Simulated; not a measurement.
## Cost against accuracy in the optics of SrPd2N2 (model structure)

How far do the settings move the optical read-outs of SrPd2N2 (model structure)? The structure is a model built here, which may or may not match a known phase. It was built so: All P replaced by N in the I4/mmm structure of SrP2Pd2.

Program: an electronic-structure code. Level of theory: DFT, PBE, plane-wave PAW, default files, scalar-relativistic, independent-particle optical response without local fields. Results are calculated unless marked as measured.

## 1. The starting structure

It takes space group I4/mmm (No. 139, tetragonal). The conventional cell has a = 3.841 Å, b = 3.841 Å, c = 8.802 Å, α = 90.00°, β = 90.00°, γ = 90.00°. Pd has 4 N at 2.26 Å nearest. Sr has 10 N at 2.90 to 3.40 Å and 8 Pd at 2.92 Å nearest. N has 1 N at 2.01 Å and 4 Pd at 2.26 Å and 5 Sr at 2.90 to 3.40 Å nearest. All P replaced by N in the I4/mmm structure of SrP2Pd2. Farther neighbours and most contacts between anions are not listed.

As a file:

```
Pd Sr N
1.0
    -1.92049    1.92049    4.40114
     1.92049   -1.92049    4.40114
     1.92049    1.92049   -4.40114
Pd Sr N
2 1 2
Direct
  0.25000 0.75000 0.50000
  0.75000 0.25000 0.50000
  0.00000 0.00000 0.00000
  0.61400 0.61400 0.00000
  0.38600 0.38600 0.00000
```

## 2. Relaxation

Spectra hang on bond lengths, so the cell is first brought to its minimum.

This step: DFT, PBE, plane-wave PAW, default files, scalar-relativistic, relaxation.

The input, input.yaml:

```yaml
crystal:
  lattice:
    - [-1.92048777, 1.92048777, 4.40113668]
    - [1.92048777, -1.92048777, 4.40113668]
    - [1.92048777, 1.92048777, -4.40113668]
  atoms:
    - { symbol: Pd, position: [0.25, 0.75, 0.5] }
    - { symbol: Pd, position: [0.75, 0.25, 0.5] }
    - { symbol: Sr, position: [0.0, 0.0, 0.0] }
    - { symbol: "N", position: [0.614, 0.614, 0.0] }
    - { symbol: "N", position: [0.386, 0.386, 0.0] }
kpoints:
  mp_grid: { grid: [8, 8, 8] }
scf:
  occupations: { method: fermi_dirac, width: 0.05 }
hamiltonian:
  xc: pbe
  pseudopotentials: { kind: paw }
output:
  forces: true
  stress: true
relax:
  f_tol: 0.02
  max_steps: 50
  cell: {}
```

Started as:

```bash
$ dft run input.yaml --threads 2 --pin off --max-ram 5120MiB --backend cpu --events-out ev --progress --plain --runs-dir out
```

Numbers of over 12 decimals in the logs are rounded to 6 here.

The program printed:

```text
Engine: dft, aarch64-unknown-linux-gnu
Pseudopotentials: kind: paw
Pseudopotential: Pd, paw, valence charge 18, recommended cutoff 420 eV (normal), Pd.paw
Pseudopotential: Sr, paw, valence charge 10, recommended cutoff 420 eV (normal), Sr.paw
Pseudopotential: N, paw, valence charge 5, recommended cutoff 420 eV (normal), N.paw
Functional definition: PBE
  parameter kappa = 0.804
[...]
cell:  # Å, volume = 81.9736 Å³
    - [-1.956264, 1.956264, 5.354991]
    - [1.956264, -1.956264, 5.354991]
    - [1.956264, 1.956264, -5.354991]
  atoms:
    - { symbol: Pd, position: [0.25, 0.750000, 0.500000] }
    - { symbol: Pd, position: [0.750000, 0.25, 0.500000] }
    - { symbol: Sr, position: [1.000780399694918e-18, 1.0007803996949186e-18, 0] }
    - { symbol: N, position: [0.556057, 0.556057, 0] }
    - { symbol: N, position: [0.443943, 0.443943, 0] }
[key lines of the parts left out:]
SCF converged after 6 iterations
Free energy (F): -18257.416449 eV
Fermi energy:    12.195755 eV
P = ⅓ Tr σ = 0.0131 GPa (0.131 kbar)
```

Elapsed: 60 s, on 2 threads of Arm Neoverse V2, shared host; peak memory 0.49 GiB; 2 min of CPU time.

Relaxation path:

```tsv
step	energy less that of the first step (eV)	largest force component (eV/Å)	pressure (GPa)	volume (Å³)
1	0.0000	1.2365	16.27	64.93
2	-0.4205	0.9138	1.70	70.79
3	-0.6137	1.1332	-1.49	72.01
4	-1.1806	2.6904	-3.11	71.95
5	-2.4521	2.0294	4.41	72.13
6	7.9420	97.6854	70.74	75.08
7	-2.6153	1.8370	2.13	73.93
8	-2.7252	0.6519	-1.27	78.81
9	-2.7432	0.1012	0.19	78.69
10	-2.7433	0.0297	0.12	78.68
11	-2.7433	0.0004	0.02	78.74
12*	-2.8561	0.1040	1.92	78.74
13	-2.8892	0.0087	0.81	80.54
14	-2.8995	0.1567	0.19	81.86
15	-2.8998	0.0475	-0.04	81.87
16	-2.8997	0.0006	0.00	81.89
17*	-2.9068	0.0095	0.03	81.89
18	-2.9069	0.0005	0.01	81.97
19*	-2.9070	0.0005	0.01	81.97
```

Relaxation steps marked * repeat the geometry before them on a plane-wave basis chosen anew for their cell, so energy and pressure can jump there. Relaxation step 6 was tried and not accepted.

Forces are held to the 16 operations that the run works with; a distortion that breaks them can't arise in this run.

```tsv
cell as run	before	after	change
a (Å)	5.172	6.027	+16.5 %
b (Å)	5.172	6.027	+16.5 %
c (Å)	5.172	6.027	+16.5 %
α (°)	136.40	142.12	+4.2 %
β (°)	136.40	142.12	+4.2 %
γ (°)	63.36	54.64	-13.8 %
volume (Å³/atom)	12.99	16.39	+26.2 %
```

The atoms that moved most (Å, as changes of fractional coordinates times the final cell):

```tsv
atom	dx	dy	dz	length
N4	0.000	0.000	-0.621	0.621
N5	0.000	0.000	0.621	0.621
```

The relaxed structure:

```xyz
5
Lattice="-1.9563 1.9563 5.3550 1.9563 -1.9563 5.3550 1.9563 1.9563 -5.3550" Properties=species:S:1:pos:R:3 pbc="T T T"
Pd    1.9563    0.0000    2.6775
Pd    0.0000    1.9563    2.6775
Sr    0.0000    0.0000    0.0000
N     0.0000    0.0000    5.9554
N     0.0000    0.0000    4.7546
```

The relaxation ends with a largest force component of 5.4e-4 eV/Å and a pressure of 0.01 GPa.

## 3. Spectrum

The spectrum is a sum over vertical transitions between filled and empty bands at the fixed density, so many empty bands are needed.

This step: DFT, PBE, plane-wave PAW, default files, scalar-relativistic, independent-particle optical response without local fields.

The input, input.yaml:

```yaml
crystal:
  lattice:
    - [-1.9562644013, 1.9562644013, 5.3549914046]
    - [1.9562644013, -1.9562644013, 5.3549914046]
    - [1.9562644013, 1.9562644013, -5.3549914046]
  atoms:
    - { symbol: Pd, position: [0.25, 0.75, 0.5] }
    - { symbol: Pd, position: [0.75, 0.25, 0.5] }
    - { symbol: Sr, position: [0.0, 0.0, 0.0] }
    - { symbol: "N", position: [0.5560568179, 0.5560568179, 0.0] }
    - { symbol: "N", position: [0.4439431821, 0.4439431821, 0.0] }
kpoints:
  mp_grid: { grid: [11, 11, 11] }
scf:
  occupations: { method: fermi_dirac, width: 0.1 }
hamiltonian:
  xc: pbe
  pseudopotentials: { kind: paw }
output:
  optics:
    e_range: [0, 30]
    de: 0.05
    sigma: 0.1
    drude_damping: 0.05
    nscf_kmesh: { grid: [12, 12, 12] }
    bands: auto
```

The program printed:

```text
[...]
Crystal: 5 atoms, lattice volume = 81.974 Å³
Basis set: ecut = 420 eV, 1613 PW (Γ), FFT grids on a1+a3, a2+a3, a3
Bands: 34, of which v1, the nominal top of the filled ones, is band 28 counted from 1 (27 counted from 0)
[...]
k-points: 126 of 1331
[...]
SCF 1 converged in 11 iterations: F = -18257.446853 eV  dr2 = 7.99e-12
[...]
SCF converged after 11 iterations
Free energy (F): -18257.446853 eV
[...]
Fermi energy:    12.185321 eV
[...]
(head of the table of spectra)
# intraband_term = drude
# n_periodic_directions = 3
# eps1_interband_at_0(xx yy zz xy xz yz) = 125.511323 125.511323 90.384858 0.000000 -0.000000 -0.000000
# eps1_interband_at_0_completed(xx yy zz) = 125.527951 125.527951 90.400030
# k_sum = mesh_cells
# eps2_relative_error = 0.0021
# drude_weight_relative_error = 0.0114
# eps1_interband_at_0_relative_error = 0.0037
# f_sum_interband_n_eff(xx yy zz) = 44.000519 44.000519 44.617131
# f_sum_interband_n_eff_momentum_only(xx yy zz) = 35.074489 35.074489 34.352352
# fermi_ev = 12.186501
# fermi_mp_grid = 12 12 12
# fermi_mp_shift = 0 0 0
# occupation_method = fermi_dirac
# smearing_width_ev = 1e-1
# drude_damping_ev = 5e-2
# drude_plasma_energy_squared_ev2(xx yy zz xy xz yz) = 12.610415 12.610415 11.186444 0.000000 -0.000000 -0.000000
# drude_plasma_energy_ev(xx yy zz) = 3.551115 3.551115 3.344614
# f_sum_intraband_n_eff(xx yy zz) = 0.749702 0.749702 0.665045
# f_sum_n_eff(xx yy zz) = 44.750221 44.750221 45.282177 of n_electrons = 56.000000
```

The job ended after 5.5 min (2 threads; peak memory 3.1 GiB).

Numbers from this step:

| Quantity | Value |
| --- | --- |
| main peak of the optical conductivity above 1 eV, first axis | 22.64 eV |
| Drude plasma energy, first axis | 3.551 eV |
| bands summed | 125 |
| spectra valid up to | 52.4551 eV |
| program's estimate of the k-sum error in Im epsilon | 0.21 % |
| electrons in the f-sum | 44.75 |

The Im ε has structure finer than the step of the table below, so its rows give means over 1 eV, whole bins alone (the curve runs from 0.3 to 30 eV). Peaks (eV: height): E ∥ x or y 2.5: 16.6, 12.2: 3.75, 22.6: 3.85; E ∥ z 1.0: 20.7, 1.7: 27.8, 2.5: 17.9, 7.9: 5.51.

The Im ε by photon energy; means over each step:

```tsv
photon energy (eV)	E ∥ x or y	E ∥ z
1	25.9	19.6
2	12.4	20.0
3	7.34	12.8
4	3.62	7.80
5	2.38	2.76
6	2.40	2.18
7	2.09	3.63
8	1.68	4.33
9	1.30	2.04
10	1.54	1.11
11	2.43	1.39
12	2.79	1.37
13	1.82	1.19
14	1.45	0.906
15	1.08	1.25
16	1.09	1.08
17	1.13	1.23
18	1.25	1.73
19	1.26	1.33
20	1.64	1.57
21	1.76	1.94
22	1.96	1.99
23	2.47	2.48
24	1.99	1.21
25	1.23	1.14
26	0.955	0.987
27	0.797	0.811
28	0.724	0.699
29	0.727	0.633
```

## 4. Spin-orbit coupling

Spin-orbit coupling splits p, d and f bands, most on heavy atoms, and doubles the states to solve for.

This step: DFT, PBE, plane-wave PAW, default files, with spin-orbit coupling, independent-particle optical response without local fields.

input.yaml, as its differences from that of step 3:

```diff
@@ -17,6 +17,9 @@
   xc: pbe
-  pseudopotentials: { kind: paw }
+  pseudopotentials: { kind: paw_fr }
+magnetization:
+  noncollinear: true
+  spin_orbit: true
 output:
   optics:
-    e_range: [0, 30]
+    e_range: [0, 15]
     de: 0.05
@@ -25,2 +28,2 @@
     nscf_kmesh: { grid: [12, 12, 12] }
-    bands: auto
+    bands: { spectra_wanted_up_to: 15 }
```

The program printed:

```text
basis.fft_grid_basis auto: the FFT boxes are laid along the combinations [[1, 0, 1], [0, 1, 1], [0, 0, 1]] of the cell's own vectors, 3.913, 3.913 and 6.027 Å long. The dense box has 27×27×45 points. Along the cell's own vectors, as sized, it would have 45×45×45, 2.78 times as many. Of the 16 symmetry operations that the crystal satisfies within crystal.symmetry.tolerance (time reversal apart; of a slab, those that k [...]
Engine: dft, aarch64-unknown-linux-gnu
Pseudopotentials: kind: paw_fr
Pseudopotential: Pd, paw_fr, valence charge 18, recommended cutoff 420 eV (normal), Pd.paw#standard-fr
Pseudopotential: Sr, paw_fr, valence charge 10, recommended cutoff 420 eV (normal), Sr.paw#standard-fr
Pseudopotential: N, paw_fr, valence charge 5, recommended cutoff 420 eV (normal), N.paw#standard-fr
Functional definition: PBE
  parameter kappa = 0.804
  parameter beta = 0.066725
  exchange = pbe_x(kappa = kappa, mu = beta*pi^2/3)
  correlation = pbe_c(beta = beta)
non-collinear run that drives no moment, with spin-orbit: no starting moment large enough to seed its density (crystal.atoms[].spin), no starting occupations that ask for one, no magnetisation constraint and no magnetic field, so the semilocal B_xc is pinned to zero
Crystal: 5 atoms, lattice volume = 81.974 Å³
Basis set: ecut = 420 eV, 1613 PW (Γ), FFT grids on a1+a3, a2+a3, a3
Bands: 68, of which v1, the nominal top of the filled ones, is band 56 counted from 1 (55 counted from 0)
Symmetry: 16 space group operations + 16 with time reversal
Magnetic group: BNS 139.532 (UNI 1192), of the structure as read, at distance tolerance 4.3e-5 Å
k-points: 126 of 1331
Projection manifold: j_resolved (fully-relativistic pseudo-atomic orbitals)
Non-local potential: Pd, projectors of the file, l = 0: 2, l = 1: 4, l = 2: 4, l = 3: 2
Non-local potential: Sr, projectors of the file, l = 0: 3, l = 1: 4, l = 2: 4
Non-local potential: N, projectors of the file, l = 0: 2, l = 1: 4, l = 2: 2
PAW form: soft (Blöchl's): semilocal exchange-correlation on the pseudo side does not see the compensation charge
PAW one-centre angular grid: Pd, 590 points (default); XC on 64 Gauss nodes
PAW one-centre angular grid: Sr, 110 points (default); XC on 64 Gauss nodes
PAW one-centre angular grid: N, 110 points (default); XC on 64 Gauss nodes
Initial density: superposition of atomic densities (chi_scale 0.1, normalization cell, long waves kept (reshape's long-wave potential 0.00 eV rms))
Initial wavefunctions: pseudopotential atomic-orbital guess
Functional: x = pbe(κ = 0.804, μ = 0.219515), c = pbe(β = 0.066725)
SCF iter   1: F=—  HF=-18268.047962 eV  |F-HF|=—  |Δ(HF+E_count)|=         —  Δρ=1.82e-1  dr2=5.06e1  dr2_m=0.00e0 (ungated)  ethr=3.10e-3  |M|=0.00e0 ∫|m|=0.00e0 μB  |m|>n=0.0e0 m-floor=0.0e0 τ_xc=0.0e0  β_m=0.30  ⟨swp⟩=10.0  Hψ=24933  notcnv=0  defer=2
[...]
SCF iter   3: F=—  HF=-18262.626736 eV  |F-HF|=—  |Δ(HF+E_count)|=   5.10e-1  Δρ=3.68e-2  dr2=1.48e0  dr2_m=0.00e0 (ungated)  ethr=3.10e-3  |M|=0.00e0 ∫|m|=0.00e0 μB  |m|>n=0.0e0 m-floor=0.0e0 τ_xc=0.0e0  β_m=0.57  ⟨swp⟩=2.6  Hψ=5671  notcnv=0  defer=124
SCF iter   4: F=—  HF=-18262.210167 eV  |F-HF|=—  |Δ(HF+E_count)|=   4.17e-1  Δρ=9.82e-3  dr2=1.31e-1  dr2_m=0.00e0 (ungated)  ethr=2.64e-3  |M|=0.00e0 ∫|m|=0.00e0 μB  |m|>n=0.0e0 m-floor=0.0e0 τ_xc=0.0e0  β_m=0.79  ⟨swp⟩=3.5  Hψ=8440  notcnv=0  defer=136
SCF iter   5: F=—  HF=-18262.177414 eV  |F-HF|=—  |Δ(HF+E_count)|=   3.28e-2  Δρ=3.28e-3  dr2=7.47e-3  dr2_m=0.00e0 (ungated)  ethr=2.34e-4  |M|=0.00e0 ∫|m|=0.00e0 μB  |m|>n=0.0e0 m-floor=0.0e0 τ_xc=0.0e0  β_m=0.89  ⟨swp⟩=2.8  Hψ=8021  notcnv=0  defer=230
SCF iter   6: F=—  HF=-18262.178520 eV  |F-HF|=—  |Δ(HF+E_count)|=   1.11e-3  Δρ=1.13e-3  dr2=9.76e-4  dr2_m=0.00e0 (ungated)  ethr=1.33e-5  |M|=0.00e0 ∫|m|=0.00e0 μB  |m|>n=0.0e0 m-floor=0.0e0 τ_xc=0.0e0  β_m=0.88  ⟨swp⟩=2.1  Hψ=6023  notcnv=0  defer=230
SCF iter   7: F=—  HF=-18262.178515 eV  |F-HF|=—  |Δ(HF+E_count)|=   4.66e-6  Δρ=2.85e-4  dr2=5.62e-5  dr2_m=0.00e0 (ungated)  ethr=1.74e-6  |M|=0.00e0 ∫|m|=0.00e0 μB  |m|>n=0.0e0 m-floor=0.0e0 τ_xc=0.0e0  β_m=0.94  ⟨swp⟩=2.0  Hψ=6198  notcnv=0  defer=230
SCF iter   8: F=—  HF=-18262.178557 eV  |F-HF|=—  |Δ(HF+E_count)|=   4.24e-5  Δρ=1.19e-4  dr2=2.00e-5  dr2_m=0.00e0 (ungated)  ethr=1.00e-7  |M|=0.00e0 ∫|m|=0.00e0 μB  |m|>n=0.0e0 m-floor=0.0e0 τ_xc=0.0e0  β_m=0.96  ⟨swp⟩=2.1  Hψ=6290  notcnv=0  defer=230
SCF iter   9: F=—  HF=-18262.178557 eV  |F-HF|=—  |Δ(HF+E_count)|=   3.57e-7  Δρ=2.80e-5  dr2=1.65e-6  dr2_m=0.00e0 (ungated)  ethr=3.58e-8  |M|=0.00e0 ∫|m|=0.00e0 μB  |m|>n=0.0e0 m-floor=0.0e0 τ_xc=0.0e0  β_m=0.98  ⟨swp⟩=2.7  Hψ=6536  notcnv=0  defer=230
SCF iter  10: F=—  HF=-18262.178376 eV  |F-HF|=—  |Δ(HF+E_count)|=   1.81e-4  Δρ=1.59e-5  dr2=6.90e-7  dr2_m=0.00e0 (ungated)  ethr=2.95e-9  |M|=0.00e0 ∫|m|=0.00e0 μB  |m|>n=0.0e0 m-floor=0.0e0 τ_xc=0.0e0  β_m=0.99  ⟨swp⟩=2.2  Hψ=6150  notcnv=0  defer=230
SCF iter  11: F=—  HF=-18262.178376 eV  |F-HF|=—  |Δ(HF+E_count)|=   7.51e-8  Δρ=3.98e-6  dr2=2.59e-8  dr2_m=0.00e0 (ungated)  ethr=1.23e-9  |M|=0.00e0 ∫|m|=0.00e0 μB  |m|>n=0.0e0 m-floor=0.0e0 τ_xc=0.0e0  β_m=1.00  ⟨swp⟩=2.2  Hψ=6033  notcnv=0  defer=230
SCF iter  12: F=—  HF=-18262.178376 eV  |F-HF|=—  |Δ(HF+E_count)|=  6.66e-10  Δρ=1.07e-6  dr2=1.99e-9  dr2_m=0.00e0 (ungated)  ethr=4.63e-11  |M|=0.00e0 ∫|m|=0.00e0 μB  |m|>n=0.0e0 m-floor=0.0e0 τ_xc=0.0e0  β_m=1.00  ⟨swp⟩=2.2  Hψ=6229  notcnv=0  defer=230
SCF iter  13: F=—  HF=-18262.178376 eV  |F-HF|=—  |Δ(HF+E_count)|=  2.33e-10  Δρ=2.63e-7  dr2=5.00e-11  dr2_m=0.00e0 (ungated)  ethr=3.55e-12  |M|=0.00e0 ∫|m|=0.00e0 μB  |m|>n=0.0e0 m-floor=0.0e0 τ_xc=0.0e0  β_m=1.00  ⟨swp⟩=2.0  Hψ=6283  notcnv=0  defer=230
SCF iter  14: F=—  HF=-18262.178376 eV  |F-HF|=—  |Δ(HF+E_count)|=  4.37e-11  Δρ=1.11e-7  dr2=1.40e-11  dr2_m=0.00e0 (ungated)  ethr=1.00e-12  |M|=0.00e0 ∫|m|=0.00e0 μB  |m|>n=0.0e0 m-floor=0.0e0 τ_xc=0.0e0  β_m=1.00  ⟨swp⟩=9.3  Hψ=14155  notcnv=0
SCF iter  15: F=-18262.178376 eV  HF=-18262.178376 eV  |F-HF|=0.00e0  |Δ(HF+E_count)|=    0.00e0  Δρ=1.89e-8  dr2=3.58e-13  dr2_m=0.00e0 (ungated)  ethr=1.00e-12  |M|=0.00e0 ∫|m|=0.00e0 μB  |m|>n=0.0e0 m-floor=0.0e0 τ_xc=0.0e0  ⟨swp⟩=2.0  Hψ=8318  notcnv=0
SCF 1 converged in 15 iterations: F = -18262.178376 eV  dr2 = 3.58e-13
[...]
NSCF: frozen V_eff on 163 k-points
```

Wall time 25 min (2 threads); peak memory 3.1 GiB.

The run was cut off at the time limit after its SCF cycle had converged; no result of it is taken.

## 5. Functional PBEsol

Another local or semilocal functional on the same cell shows how much of the result is the choice of functional.

This step: DFT, PBEsol, plane-wave PAW, default files, scalar-relativistic, independent-particle optical response without local fields.

input.yaml, as its differences from that of step 4:

```diff
@@ -16,10 +16,7 @@
 hamiltonian:
-  xc: pbe
-  pseudopotentials: { kind: paw_fr }
-magnetization:
-  noncollinear: true
-  spin_orbit: true
+  xc: pbesol
+  pseudopotentials: { kind: paw }
 output:
   optics:
-    e_range: [0, 15]
+    e_range: [0, 30]
     de: 0.05
@@ -28,2 +25,2 @@
     nscf_kmesh: { grid: [12, 12, 12] }
-    bands: { spectra_wanted_up_to: 15 }
+    bands: auto
```

The program printed:

```text
[...]
Crystal: 5 atoms, lattice volume = 81.974 Å³
Basis set: ecut = 420 eV, 1613 PW (Γ), FFT grids on a1+a3, a2+a3, a3
Bands: 34, of which v1, the nominal top of the filled ones, is band 28 counted from 1 (27 counted from 0)
[...]
k-points: 126 of 1331
[...]
SCF 1 converged in 11 iterations: F = -18062.036209 eV  dr2 = 2.92e-12
[...]
SCF converged after 11 iterations
Free energy (F): -18062.036209 eV
[...]
Fermi energy:    12.004300 eV
[...]
(head of the table of spectra)
# intraband_term = drude
# n_periodic_directions = 3
[...]
# eps1_interband_at_0_completed(xx yy zz) = 126.458844 126.458844 88.820561
# k_sum = mesh_cells
# eps2_relative_error = 0.0020
# drude_weight_relative_error = 0.0118
# eps1_interband_at_0_relative_error = 0.0037
# f_sum_interband_n_eff(xx yy zz) = 43.968278 43.968278 44.603799
# f_sum_interband_n_eff_momentum_only(xx yy zz) = 35.128796 35.128796 34.395623
# fermi_ev = 12.005687
# fermi_mp_grid = 12 12 12
# fermi_mp_shift = 0 0 0
# occupation_method = fermi_dirac
# smearing_width_ev = 1e-1
# drude_damping_ev = 5e-2
[...]
# drude_plasma_energy_ev(xx yy zz) = 3.607688 3.607688 3.369530
# f_sum_intraband_n_eff(xx yy zz) = 0.773780 0.773780 0.674991
# f_sum_n_eff(xx yy zz) = 44.742058 44.742058 45.278790 of n_electrons = 56.000000
```

It took 5.4 min on 2 threads; peak memory 3.1 GiB.

Numbers from this step:

* main peak of the optical conductivity above 1 eV, first axis: 22.49 eV
* Drude plasma energy, first axis: 3.608 eV
* spectra valid up to: 52.3726 eV
* program's estimate of the k-sum error in Im epsilon: 0.2 %
* electrons in the f-sum: 44.74

The Im ε, E ∥ x or y has structure finer than the step of the table below, so its rows give means over 1 eV, whole bins alone (the curve runs from 0.3 to 30 eV). Peaks (eV: height): base run 2.5: 16.6, 12.2: 3.75, 22.6: 3.85; functional PBEsol 2.5: 16.9, 12.1: 3.74, 22.5: 3.83.

The runs together, line E ∥ x or y. Im ε, E ∥ x or y against photon energy; means over each step:

```tsv
photon energy (eV)	base run	functional PBEsol
1	25.9	25.7
2	12.4	12.5
3	7.34	7.54
4	3.62	3.63
5	2.38	2.38
6	2.40	2.43
7	2.09	2.09
8	1.68	1.73
9	1.30	1.36
10	1.54	1.68
11	2.43	2.47
12	2.79	2.78
13	1.82	1.84
14	1.45	1.46
15	1.08	1.11
16	1.09	1.09
17	1.13	1.18
18	1.25	1.25
19	1.26	1.37
20	1.64	1.64
21	1.76	1.77
22	1.96	2.20
23	2.47	2.23
24	1.99	1.92
25	1.23	1.16
26	0.955	0.930
27	0.797	0.788
28	0.724	0.721
29	0.727	0.712
```

The conductivity's main peak above 1 eV goes from 22.6 to 22.5 eV and the Drude plasma energy along the first axis goes from 3.55 to 3.61 eV, at about the same cost.

(Part 1 of 2 ends here.)

[Logs are printed without paths, hosts, clocks, repeated set-up lines and the standing remarks that a program may print on its own settings, such as how far it seeks lower states.]

[Hosts, paths, dates, database ids (printed as entryN), source tags and the programs' standing remarks are cut or masked in the printed files.]
